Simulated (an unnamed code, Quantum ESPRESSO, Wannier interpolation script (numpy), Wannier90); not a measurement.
# SnSb: intrinsic spin Hall effect

Wanted: a Wannier model of SnSb with spin–orbit coupling and its spin Hall conductivity.

Method: PBE, plane waves, spinors with spin–orbit coupling; Wannier interpolation on the unnamed code's states.

## Step 1: The structure

It takes space group C2/m (No. 12, monoclinic). The conventional cell has a = 3.453 Å, b = 5.389 Å, c = 6.244 Å, α = 90.00°, β = 90.37°, γ = 90.00°. Sn has 2 Sb at 3.12 Å and 6 Sn at 3.20 to 3.45 Å nearest. Sb has 2 Sn at 3.12 Å and 6 Sb at 3.20 to 3.45 Å nearest. Farther neighbours are not listed.

The cell is taken from the Materials Project. The cell comes from a database of computed structures and need not be a phase that has been made.

## Step 2: The state with spin–orbit coupling

Without spin–orbit coupling the spin Hall conductivity of a non-magnetic crystal vanishes, so the run uses two-component states. It also sets the energy scale for the windows of the Wannier step. A path through the zone is solved too, as a test for the model.

The input, input.yaml:

```yaml
crystal:
  lattice:
    - [1.726518664, -2.6947401417, 0.0]
    - [1.726518664, 2.6947401417, 0.0]
    - [-0.0399287756, 0.0, 6.2440223749]
  atoms:
    - { symbol: Sn, position: [0.0, 0.0, 0.0] }
    - { symbol: Sb, position: [0.0, 0.0, 0.5] }
kpoints:
  mp_grid: { grid: [7, 7, 4] }
  band_path:
    path:
      - [0.0, 0.0, 0.0]
      - [-0.5, 0.5, 0.0]
      - [-0.5, 0.5, 0.5]
      - [0.0, 0.0, 0.5]
      - [0.0, 0.0, 0.0]
      - [-0.5, 0.0, 0.5]
    npoints: 15
scf:
  occupations: { method: fermi_dirac, width: 0.05 }
  n_extra_bands: 9
  max_iter: 120
hamiltonian:
  xc: pbe
magnetization:
  noncollinear: true
  spin_orbit: true
output:
  write_bands: true
  eigenvalues: true
checkpoint:
  write: ck
```

On the command line:

```bash
$ dft run input.yaml --threads 2 --pin off --max-ram 6144MiB --backend cpu --events-out ev --progress --plain --runs-dir out
```

Numbers of over 12 decimals in the logs are rounded to 6 here.

The log of the run:

```text
scf.n_extra_bands = 9 over 29 filled bands (N_el = 29.0): the run solves 38 bands
Engine: dft, aarch64-unknown-linux-gnu
Pseudopotentials: kind: paw_fr
Pseudopotential: Sn, paw_fr, valence charge 14, recommended cutoff 420 eV (normal), Sn.paw#standard-fr
Pseudopotential: Sb, paw_fr, valence charge 15, recommended cutoff 420 eV (normal), Sb.paw#standard-fr
Functional definition: PBE
  parameter kappa = 0.804
  parameter beta = 0.066725
  exchange = pbe_x(kappa = kappa, mu = beta*pi^2/3)
  correlation = pbe_c(beta = beta)
non-collinear run that drives no moment, with spin-orbit: no starting moment large enough to seed its density (crystal.atoms[].spin), no starting occupations that ask for one, no magnetisation constraint and no magnetic field, so the semilocal B_xc is pinned to zero
Crystal: 2 atoms, lattice volume = 58.101 Å³
Basis set: ecut = 420 eV, 1133 PW (Γ)
Bands: 38, of which v1, the nominal top of the filled ones, is band 29 counted from 1 (28 counted from 0)
Symmetry: 4 space group operations + 4 with time reversal
Magnetic group: BNS 12.59 (UNI 66), of the structure as read, at distance tolerance 3.9e-5 Å
k-points: 60 of 196
Projection manifold: j_resolved (fully-relativistic pseudo-atomic orbitals)
Non-local potential: Sn, projectors of the file, l = 0: 2, l = 1: 4, l = 2: 4, l = 3: 4
Non-local potential: Sb, projectors of the file, l = 0: 2, l = 1: 4, l = 2: 4, l = 3: 4
PAW form: soft (Blöchl's): semilocal exchange-correlation on the pseudo side does not see the compensation charge
PAW one-centre angular grid: Sn, 590 points (default); XC on 64 Gauss nodes
PAW one-centre angular grid: Sb, 590 points (default); XC on 96 Gauss nodes
Initial density: superposition of atomic densities (chi_scale 0.1, normalization cell, long waves kept (reshape's long-wave potential 0.02 eV rms))
Initial wavefunctions: pseudopotential atomic-orbital guess
Functional: x = pbe(κ = 0.804, μ = 0.219515), c = pbe(β = 0.066725)
SCF iter   1: F=—  HF=-12513.133150 eV  |F-HF|=—  |Δ(HF+E_count)|=         —  Δρ=1.53e-2  dr2=5.40e-1  dr2_m=0.00e0 (ungated)  ethr=3.10e-3  |M|=0.00e0 ∫|m|=0.00e0 μB  |m|>n=0.0e0 m-floor=0.0e0 τ_xc=0.0e0  β_m=0.30  ⟨swp⟩=10.3  Hψ=6353  notcnv=0  defer=6
preconditioner: auto → Kerker (q_TF=auto, 2.430 Å⁻¹)  [metal: Δε(μ)=0.095 eV  Ē_g=8.640 eV  σ=0.050 eV  W_gap=0.44  n_scr=18 (ndim 8)  ℏωp=14.6 eV  f_vac=0.000  D(μ)=1.29/eV (n_scr^D=2)]
spin=Noncollinear: Kerker preconditioning applied to the charge; magnetization (m_x, m_y, m_z) channels mix plain (no charge-response kernel on spin).
SCF iter   2: F=—  HF=-12513.094505 eV  |F-HF|=—  |Δ(HF+E_count)|=   3.86e-2  Δρ=1.20e-2  dr2=3.30e-1  dr2_m=0.00e0 (ungated)  ethr=1.86e-3  |M|=0.00e0 ∫|m|=0.00e0 μB  |m|>n=0.0e0 m-floor=0.0e0 τ_xc=0.0e0  β_m=0.63  ⟨swp⟩=1.1  Hψ=1384  notcnv=0  defer=18
SCF iter   3: F=—  HF=-12513.043462 eV  |F-HF|=—  |Δ(HF+E_count)|=   5.10e-2  Δρ=2.82e-3  dr2=3.11e-3  dr2_m=0.00e0 (ungated)  ethr=1.14e-3  |M|=0.00e0 ∫|m|=0.00e0 μB  |m|>n=0.0e0 m-floor=0.0e0 τ_xc=0.0e0  β_m=0.70  ⟨swp⟩=2.2  Hψ=1403  notcnv=0  defer=40
SCF iter   4: F=—  HF=-12513.043239 eV  |F-HF|=—  |Δ(HF+E_count)|=   2.22e-4  Δρ=1.00e-3  dr2=5.26e-4  dr2_m=0.00e0 (ungated)  ethr=1.07e-5  |M|=0.00e0 ∫|m|=0.00e0 μB  |m|>n=0.0e0 m-floor=0.0e0 τ_xc=0.0e0  β_m=0.78  ⟨swp⟩=2.0  Hψ=2184  notcnv=0  defer=140
SCF iter   5: F=—  HF=-12513.043362 eV  |F-HF|=—  |Δ(HF+E_count)|=   1.23e-4  Δρ=3.68e-4  dr2=1.00e-4  dr2_m=0.00e0 (ungated)  ethr=1.81e-6  |M|=0.00e0 ∫|m|=0.00e0 μB  |m|>n=0.0e0 m-floor=0.0e0 τ_xc=0.0e0  β_m=0.89  ⟨swp⟩=1.0  Hψ=1069  notcnv=0  defer=140
SCF iter   6: F=—  HF=-12513.043387 eV  |F-HF|=—  |Δ(HF+E_count)|=   2.48e-5  Δρ=8.58e-5  dr2=7.10e-6  dr2_m=0.00e0 (ungated)  ethr=3.45e-7  |M|=0.00e0 ∫|m|=0.00e0 μB  |m|>n=0.0e0 m-floor=0.0e0 τ_xc=0.0e0  β_m=0.95  ⟨swp⟩=2.0  Hψ=1334  notcnv=0  defer=140
SCF iter   7: F=—  HF=-12513.043389 eV  |F-HF|=—  |Δ(HF+E_count)|=   1.61e-6  Δρ=2.19e-5  dr2=5.23e-7  dr2_m=0.00e0 (ungated)  ethr=2.45e-8  |M|=0.00e0 ∫|m|=0.00e0 μB  |m|>n=0.0e0 m-floor=0.0e0 τ_xc=0.0e0  β_m=0.97  ⟨swp⟩=2.8  Hψ=1869  notcnv=0  defer=140
SCF iter   8: F=-12513.043389 eV  HF=-12513.043389 eV  |F-HF|=5.45e-8  |Δ(HF+E_count)|=   2.07e-8  Δρ=7.71e-6  dr2=7.33e-8  dr2_m=0.00e0 (ungated)  ethr=3.45e-10  |M|=0.00e0 ∫|m|=0.00e0 μB  |m|>n=0.0e0 m-floor=0.0e0 τ_xc=0.0e0  ⟨swp⟩=9.1  Hψ=3755  notcnv=0
SCF 1 converged in 8 iterations: F = -12513.043389 eV  dr2 = 7.33e-8
  greatest PAW one-centre occupation: 0.996 electrons in one spin orbital (limit 2), on the Sb atom at site 1 (counted from 0), in its partial waves of l = 2
NSCF: frozen V_eff on 76 k-points
SCF converged after 8 iterations
Magnetization: |M| = 0.0000 μB,  M = (+0.0000, +0.0000, +0.0000) μB
Absolute magnetization: 0.0000 μB (∫|m|)
  site 0: m = (+0.0000, +0.0000, +0.0000) μB, |m| = 0.0000 μB  (R = 1.29 Å)
  site 1: m = (+0.0000, +0.0000, +0.0000) μB, |m| = 0.0000 μB  (R = 1.29 Å)
Free energy (F): -12513.043389 eV
Harris-Foulkes:  -12513.043389 eV  (|F-HF|=5.45e-8)
Internal energy: -12513.032620 eV  (E = F + TS)
E sigma→0 (E₀):  -12513.038005 eV
Entropy (-TS):   -0.010769 eV (-5.384 meV/atom)
Fermi energy:    10.049758 eV
--- Per-component energies (eV) ---
  E_band       = -255.383500
  E_kinetic    = 392.620276
  E_local      = -2429.912229  (includes V_loc(G=0)·N_el)
  E_nonlocal   = 329.898900
  E_hartree    = 1245.987987
  E_xc         = -521.241236
  E_vxc        = -192.118892  (∫ρ·V_xc dr)
  E_paw        = -8715.276875  (= ΣΔE_a)
  E_vpaw       = -847.834957  (= ΣTr[D̂ρ^β])
  E_aug_tail   = -0.000002  (compensation charges beyond the density's cutoff)
  E_ewald      = -2815.109442
  E_smearing   = -0.010769  (= −TS)
  E_closure    = 0.000000  (closes the sum)
  Σ components = -12513.043389   (vs F -12513.043389, Δ=0.00e0)
--- Band table (eV; the first three rows and the last of 60) ---
  k-point 0: bands = [... 25 lower, 4.9658, 13.8124, 13.8124, 14.6436, 14.6436, 15.6906, 15.6906, 17.6661, ... 5 higher]
  k-point 1: bands = [... 25 lower, 6.1612, 11.7428, 11.7428, 14.5791, 14.5791, 15.8008, 15.8008, 17.3510, ... 5 higher]
  k-point 2: bands = [... 25 lower, 8.3582, 9.0399, 9.0399, 14.6965, 14.6965, 15.9529, 15.9529, 17.0410, ... 5 higher]
  k-point 59: bands = [... 25 lower, 6.2506, 7.7384, 7.7384, 11.1318, 11.1318, 11.7693, 11.7693, 12.4301, ... 5 higher]
```

Wall time 21 s (2 threads of Arm Neoverse V1, shared host); peak memory 0.58 GiB.

This step gave:

* Fermi energy: 10.05 eV

The run, held to time reversal, converged; its Fermi energy lies at 10.05 eV on this program's zero.

## Step 3: Wannier functions

The dense sums are done on a tight-binding model made from this coarse mesh. The frozen window covers the Fermi energy, where the model has to be best; the outer window reaches high to give the trial orbitals states to project on.

Trial orbitals: Sn 5s, Sn 5p, Sb 5s and Sb 5p (16 spinor functions). The windows are counted from the Fermi energy of the run before: outer to 13.7 eV above it, frozen to 1.5 eV.

input.yaml, the sections that differ from step 2:

```yaml
kpoints:
  mp_grid: { grid: [7, 7, 4] }
checkpoint:
  read: ck
output:
  wannier:
    kmesh: [5, 5, 3]
    projections:
      - { species: Sn, l: s, shell: 5 }
      - { species: Sn, l: p, shell: 5 }
      - { species: Sb, l: s, shell: 5 }
      - { species: Sb, l: p, shell: 5 }
    seedname: w
    disentanglement: { window: [-1.96, 23.74], frozen_window: [-1.96, 11.59] }
# crystal, scf, hamiltonian, magnetization: as in step 2
```

The log of the run:

```text
[...]
Crystal: 2 atoms, lattice volume = 58.101 Å³
Basis set: ecut = 420 eV, 1133 PW (Γ)
Bands: 38, of which v1, the nominal top of the filled ones, is band 29 counted from 1 (28 counted from 0)
[... 1 set-up line left out ...]
[...]
k-points: 60 of 196
Projection manifold: j_resolved (fully-relativistic pseudo-atomic orbitals)
[...]
Stability of the state it starts from, as read at its close in the noncollinear treatment: not read negative (Ritz values of 1 − χ₀K, real part plus size of imaginary part, from 1.0 to 1.2, by its mixing steps under the symmetry group of the SCF that read it)
[...]
iter 1 solved again at ethr=5.18e-7 eV; its pass at ethr=3.10e-3 eV (dr2=1.50e-4 eV) is discarded
SCF iter   1: F=—  HF=-12513.043389 eV  |F-HF|=—  |Δ(HF+E_count)|=         —  Δρ=6.51e-6  dr2=6.89e-8  dr2_m=0.00e0 (ungated)  ethr=5.18e-7  |M|=0.00e0 ∫|m|=0.00e0 μB  |m|>n=0.0e0 m-floor=0.0e0 τ_xc=0.0e0  β_m=0.30  ⟨swp⟩=3.0  Hψ=9159  notcnv=0
eigensolver tolerance schedule: the retry pair's looser diagonalisation over-reported the residual by 2176.61 of it (diagonalisation noise at 0.57 of the residual, at the tolerance the schedule requests for it); recorded, not acted on — ethr = c·dr2/N_el stays at c = 1.0e-1
[...]
SCF iter   2: F=—  HF=-12513.043389 eV  |F-HF|=—  |Δ(HF+E_count)|=   1.39e-7  Δρ=6.54e-6  dr2=4.39e-8  dr2_m=0.00e0 (ungated)  ethr=2.38e-10  |M|=0.00e0 ∫|m|=0.00e0 μB  |m|>n=0.0e0 m-floor=0.0e0 τ_xc=0.0e0  β_m=0.51  ⟨swp⟩=6.6  Hψ=3962  notcnv=0
SCF iter   3: F=-12513.043389 eV  HF=-12513.043389 eV  |F-HF|=5.48e-9  |Δ(HF+E_count)|=   8.36e-9  Δρ=2.80e-6  dr2=1.14e-8  dr2_m=0.00e0 (ungated)  ethr=1.51e-10  |M|=0.00e0 ∫|m|=0.00e0 μB  |m|>n=0.0e0 m-floor=0.0e0 τ_xc=0.0e0  ⟨swp⟩=1.0  Hψ=3483  notcnv=0
SCF 1 converged in 3 iterations: F = -12513.043389 eV  dr2 = 1.14e-8
[...]
NSCF: frozen V_eff on 26 k-points
WARN: eigensolver did not converge in 2 slots of this pass, the one above among them; of largest residual over every band (k=4): 2 band(s) unlocked (lowest unlocked band 36, counted from 0; max residual 2.52e-5 eV among the unlocked bands, 2.52e-5 eV over every band); of lowest unlocked band (k=1): band 36
the Wannier pass solved 26 of the 75 points of its mesh, and has the states at the others by symmetry: states obtained by the crystal's operations at points that were solved too leave a residual of 4.08e-13 eV (read by the count's bands and the next), within 1.67e-5 eV
[...]
SCF converged after 3 iterations
Magnetization: |M| = 0.0000 μB,  M = (+0.0000, +0.0000, +0.0000) μB
Absolute magnetization: 0.0000 μB (∫|m|)
  site 0: m = (+0.0000, +0.0000, +0.0000) μB, |m| = 0.0000 μB  (R = 1.29 Å)
  site 1: m = (+0.0000, +0.0000, +0.0000) μB, |m| = 0.0000 μB  (R = 1.29 Å)
Free energy (F): -12513.043389 eV
[...]
Internal energy: -12513.032619 eV  (E = F + TS)
E sigma→0 (E₀):  -12513.038004 eV
Entropy (-TS):   -0.010769 eV (-5.385 meV/atom)
Fermi energy:    10.049799 eV
[...]
--- Band table (eV; the first three rows and the last of 60) ---
  k-point 0: bands = [... 25 lower, 4.9658, 13.8124, 13.8124, 14.6436, 14.6436, 15.6907, 15.6907, 17.6661, ... 5 higher]
  k-point 1: bands = [... 25 lower, 6.1612, 11.7429, 11.7429, 14.5792, 14.5792, 15.8009, 15.8009, 17.3511, ... 5 higher]
  k-point 2: bands = [... 25 lower, 8.3583, 9.0399, 9.0399, 14.6966, 14.6966, 15.9530, 15.9530, 17.0410, ... 5 higher]
  k-point 59: bands = [... 25 lower, 6.2506, 7.7384, 7.7384, 11.1319, 11.1319, 11.7694, 11.7694, 12.4301, ... 5 higher]
```

The job ended after 41 s (2 threads; peak memory 0.64 GiB).

The run warns that some states missed the solver's threshold; the test on the path below shows whether that reached the model.

The run wrote the overlaps, projections and energies for the next step.

## Step 4: Interpolation on dense meshes

Now the model is summed over the zone. Several meshes show the convergence; the finer ones use the symmetry of the state to skip equivalent points.

A script picks the subspace from the projections, lowers the spread by a short descent, and takes spin and orbital operators from the orthonormalised projections. Pairs of states closer than 0.02 eV are damped in the spin and orbital sums (the key broadening serves the optics alone). Meshes are rounded to multiples of the Wannier mesh, and the results are averaged over the point group, which imposes its zeros and equalities. The tops of the windows are set anew from the energies on the Wannier mesh. 

The input, berry.in:

```
seed = w
model = projections
fermi_energy = 10.04976
temperature = 300
threads = 2
electrons = 9
meshes = 30 30 18  65 65 39  100 100 60
reduce_mesh = true
outer_window = -1.96 23.14
frozen_window = -1.96 12.55
subspace_iterations = 15
spread_steps = 150
start = atomic
broadening = 0.1
bands_file = bands.tsv
path = 0 0 0  -0.5 0.5 -0  -0.5 0.5 0.5  0 0 0.5  0 0 0  -0.5 0 0.5
check_window = 1.5
```

On the command line:

```bash
$ python berry.py berry.in
```

The log of the run:

```text
Wannier interpolation of Berry-phase quantities

 bands 52, functions 16, k-points 75 (5 5 3), neighbours 12
 states in the outer window: 24 to 30; frozen: 6 to 14
 subspace: Omega_I = 24.7770 A^2 after 15 iterations; least singular value of the projections 3.85e-01; spread descent 14 steps; share on the trial orbitals 0.9924
 total spread 36.4664 A^2
   n      centre (A)                     spread (A^2)
   1    0.0000    0.0000    0.0000     1.6700
   2    0.0000    0.0000    0.0000     1.6700
   3    0.0000    0.0000    0.0000     2.7068
   4    0.0000    0.0000    0.0000     2.7068
   5    0.0000    0.0000    0.0000     2.6284
   6    0.0000    0.0000    0.0000     2.6284
[...]
sums are averaged over 8 operations of the point group (4 with time reversal)
 Fermi level of the model for 9 electrons at 300 K: 10.0644 eV (+15 meV from the typed one)

 bands on the path within 1.5 eV of the Fermi level: miss against the run's own, r.m.s. 120.1 meV, largest 257 meV (336 levels)
 model ready after 7 s

 anomalous Hall conductivity at the Fermi level (S/cm)
   mesh            T = 0: yz          zx          xy    |  T: yz          zx          xy       seconds   points summed
   30   30   18          0.0         0.0         0.0  |         0.0         0.0         0.0       3.5     16200
   65   65   39          0.0         0.0         0.0  |         0.0         0.0         0.0       9.8     44625
  100  100   60          0.0         0.0         0.0  |         0.0         0.0         0.0      33.8    158400
 mesh 30 30 18: spin Hall z:xy x:yz y:zx      27.6     114.9     129.4; orbital    1833.8   -1517.7    -763.1; Nernst   0.000   0.000   0.000
 mesh 65 65 39: spin Hall z:xy x:yz y:zx      44.3     113.6     137.9; orbital    1885.3   -1518.6    -710.1; Nernst   0.000   0.000   0.000
 mesh 100 100 60: spin Hall z:xy x:yz y:zx      34.3     123.0     135.7; orbital    1875.3   -1526.0    -749.4; Nernst   0.000   0.000   0.000
 largest part removed by the averaging on the shifted mesh 30 30 18 (noise of model and mesh): ahc 0, shc 10, ohc 95

 at the Fermi level, T = 300 K: states below 9.000, density of states 1.031 /eV a cell
[...]
plasma energies xx yy zz (eV):   10.505   11.055    9.071
[...]
spin Hall conductivity ((hbar/e) S/cm); rows current, columns field
   x         0.0       -2.6        0.0
             0.4        0.0      123.0
             0.0     -128.7        0.0
   y        -1.7        0.0      -84.4
             0.0        0.3        0.0
           135.7        0.0       -0.2
   z         0.0       34.3        0.0
           -23.4        0.0       -9.0
             0.0        7.3        0.0
 orbital (atom-centred) Hall conductivity ((hbar/e) S/cm); rows current, columns field
   x         0.0      -32.8        0.0
            20.9        0.0    -1526.0
             0.0      965.4        0.0
   y       -38.3        0.0      948.8
             0.0      -18.1        0.0
          -749.4        0.0       23.9
   z         0.0     1875.3        0.0
         -2089.4        0.0      -10.0
             0.0       64.9        0.0
[...]
done after 54 s
```

Wall time 55 s (2 threads); peak memory 0.25 GiB; 1.8 min of CPU time.

The model misses the run's bands near the Fermi energy by more than 50 meV r.m.s. or 400 meV, so its sums are not taken as properties.

Read from the output:

| Property | Result |
| --- | --- |
| least singular value of the projections | 0.3847 |
| miss along the path near the Fermi energy, r.m.s. | 0.1201 eV |
| miss along the path near the Fermi energy, largest | 0.2571 eV |

## Step 5: Summary of results

| Item | Value |
| --- | --- |
| Hall conductivities | none obtained |

**Reading.** No Hall value is taken from this chain: the model missed its limits, as told above.

[Logs and program files are shortened in this print: banners, set-up blocks, solver, clock and traceback lines can be left out without a mark of their own.]

[Logs are printed without paths, hosts, clocks, repeated set-up lines and the standing remarks that a program may print on its own settings, such as how far it seeks lower states.]

[Hosts, paths, dates, database ids (printed as entryN), source tags and the programs' standing remarks are cut or masked in the printed files.]

[Where a cell is said to come from a database of computed structures, the database is the Materials Project.]

[Lattice constants of own cells that a recipe calls measured were typed without a cited source.]

[This study's Quantum ESPRESSO runs used version 7.5.]
